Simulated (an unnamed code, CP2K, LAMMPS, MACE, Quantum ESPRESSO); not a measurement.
**How stiff is amorphous 32Ga2O3-68GeO2 (mol %) (69 atoms)? Programs compared**

Aim: pressure against volume for amorphous 32Ga2O3-68GeO2 (mol %) (69 atoms), with plane waves as the reference.

The results are calculated values.

## Step 1: The cell

The cell holds 69 atoms (12 Ga, 13 Ge and 44 O), with edges of 9.60, 9.60 and 9.60 Å. Recipe: 69 atoms (12 Fe, 13 Ge, 44 O) placed at random at 4.43 g/cm³, melted at 5000 K for 10 ps at fixed volume with the Morse and Coulomb pair potential with partial charges (Pedone, Malavasi, Menziani, Cormack and Segre, J. Phys. Chem. B 110, 11780 (2006)). Quenched from 5000 K to 300 K at 20 K/ps and fixed volume, held 5 ps, then minimised at fixed cell. Then Fe was replaced by Ga and the cell scaled by 1.006 (the potential has no terms for the new elements, so the cell is a start for a DFT relaxation). Then the atoms were relaxed with MACE MPA-0 medium in the fixed cell. Then the atoms were relaxed with CP2K double zeta, PBE.

Bonds by pair of elements; cutoffs follow the first minimum of g(r), held within bounds set by covalent radii, and pairs that aren't listed don't count as bonded:

| pair A-B | cutoff (Å) | bonds | mean length (Å) | spread (Å) | shortest (Å) | B about A | A about B |
| --- | --- | --- | --- | --- | --- | --- | --- |
| O-Ge | 2.27 | 54 | 1.81 | 0.073 | 1.70 | 1.23 | 4.15 |
| O-Ga | 2.5 | 59 | 1.98 | 0.13 | 1.77 | 1.34 | 4.92 |

## Step 2: The reference input

Quantum ESPRESSO 7.5: Kohn-Sham DFT, PBE, SSSP efficiency 1.3.0 pseudopotentials, plane waves. Its input, pw.in, for the unchanged cell:

```
&control
  calculation = 'scf'
  pseudo_dir = './pseudo'
  outdir = './tmp'
  disk_io = 'none'
  tprnfor = .true.
  tstress = .true.
/
&system
  ibrav = 0
  nat = 69
  ntyp = 3
  ecutwfc = 70
  ecutrho = 560
  nosym = .true.
  occupations = 'smearing'
  smearing = 'fd'
  degauss = 0.003675
/
&electrons
  conv_thr = 3.5e-07
  electron_maxstep = 100
  mixing_beta = 0.4
  mixing_mode = 'plain'
  diagonalization = 'david'
/
ATOMIC_SPECIES
Ga 69.723 Ga.upf
Ge 72.630 Ge.upf
O 15.999 O.upf
CELL_PARAMETERS angstrom
9.60207 0.00000 0.00000
0.00000 9.60207 0.00000
0.00000 0.00000 9.60207
ATOMIC_POSITIONS crystal
Ga 0.04990 0.51021 0.77630
Ga 0.81090 0.49654 0.24395
Ga 0.67032 0.22376 0.09812
Ga 0.23087 0.06812 0.45604
[... 63 atom lines left out ...]
O 0.51300 0.27536 0.20729
O 0.79897 0.49431 0.82506
K_POINTS gamma
```

```console
$ OMP_NUM_THREADS=1 mpirun -np 4 pw.x -in pw.in > output.txt
```

The job ended after 4.5 min (4 MPI ranks of Arm Neoverse V2, shared host; peak memory 3.2 GiB).

It converged with an r.m.s. force component of 0.072 eV/Å and a pressure of -1.3 GPa.

## Step 3: The levels

Every level solves the same cells as single points. CPU time is summed over a level's finished runs, on a host shared with the other runs, so it is rough; the force column is the median over cells of the r.m.s. difference of force components from the reference.

```
            level                   basis or training data  k-points  runs finished  CPU time  peak memory (GiB)  force difference (meV/Å)
          QE, PBE  plane waves, SSSP efficiency, 70/560 Ry         Γ         5 of 5     1.5 h                3.5                 reference
MACE MPA-0 medium       trained on PBE(+U) plane-wave data         -         5 of 5         -                  -                        71
```

Runs without a converged result: CP2K 2026.2, 1 relaxation (not converged). A level enters a table below only where it finished every cell that the table needs.

The reference's own r.m.s. force component runs from 66 to 72 meV/Å over these cells.

## Step 4: Pressure against volume

The cell is scaled evenly, and at each volume CP2K double zeta, PBE relaxes the atoms again before the single points. The unchanged volume is 12.831 Å³ an atom. Pressures in GPa:

| level | -6 % | -3 % | 0 | +3 % | +6 % |
| --- | --- | --- | --- | --- | --- |
| QE, PBE | 1.96 | 0.96 | -1.29 | -2.97 | -4.37 |
| MACE MPA-0 medium | 1.96 | 1.03 | -1.16 | -2.83 | -4.20 |

Energy less that of the unchanged cell at the same level, in meV an atom:

| level | -6 % | -3 % | +3 % | +6 % |
| --- | --- | --- | --- | --- |
| QE, PBE | 8.88 | 2.38 | 1.37 | 7.19 |
| MACE MPA-0 medium | 6.76 | 1.94 | 2.13 | 7.69 |

## Step 5: Moduli

From the three volumes nearest the unchanged one: B from the slope of pressure against ln V and from the curvature of the energy, the pressure that the slope of the energy implies, and the volume change at which the printed pressure crosses zero (a dash if it doesn't within the range).

```csv
level,B from pressures (GPa),B from energies (GPa),printed pressure (GPa),pressure from energies (GPa),zero pressure at (%)
"QE, PBE",65.5,51.9,-1.29,0.21,-1.7
MACE MPA-0 medium,64.3,56.5,-1.16,-0.04,-1.6
```

As a check by hand on the reference: from -3 to +3 % the pressure falls by 3.93 GPa while ln V grows by 0.0600, a ratio of 65.5 GPa.

Gap between the highest filled and the lowest empty level on the runs' k-points, in eV:

| level | -6 % | -3 % | 0 | +3 % | +6 % |
| --- | --- | --- | --- | --- | --- |
| QE, PBE | 1.38 | 1.49 | 1.46 | 1.45 | 1.24 |

## Step 6: Findings

The plane-wave reference (PBE) gives a bulk modulus of 65.5 GPa from its pressures, at a volume where its pressure is -1.29 GPa; that pressure crosses zero at -1.7 %. Learned potentials: MACE MPA-0 medium 64.3 GPa (-2 %); its pressure lies +0.13 GPa from the reference's. Moduli from the energies run from 52 to 56 GPa and part from those from pressures by as much as -21 % (QE, PBE); they rest on small differences of energy, and for levels other than CP2K double zeta, PBE they hold the work of leftover forces.

The reference's gap changes unevenly as the cell grows, from 1.38 eV at -6 % to 1.24 eV at +6 %.

Caveats: The atoms follow CP2K double zeta, PBE, not each level's own minimum, so these moduli only approach relaxed ones and hang on that choice. Three points at finite strain give rough moduli, at the given volume rather than at zero pressure. Pressures at a fixed plane-wave cutoff or in a small atom-centred basis hold some basis error. The quench rate of 20 K/ps is many orders above laboratory rates, so the cell is likely richer in defects and strain than a real sample. The reference samples only Γ, in a cell whose shortest periodic width is 10 Å. The reference isn't exact: its cutoffs and mesh weren't converged further here. Spin–orbit coupling is left out. Where levels are smeared, the DFT runs use Fermi–Dirac occupations at 580 K (0.05 eV), and energies are free energies. Some relaxations stopped short of their force threshold.

[Logs are printed without paths, hosts, clocks, repeated set-up lines and the standing remarks that a program may print on its own settings, such as how far it seeks lower states.]

[Hosts, paths, dates, database ids (printed as entryN), source tags and the programs' standing remarks are cut or masked in the printed files.]
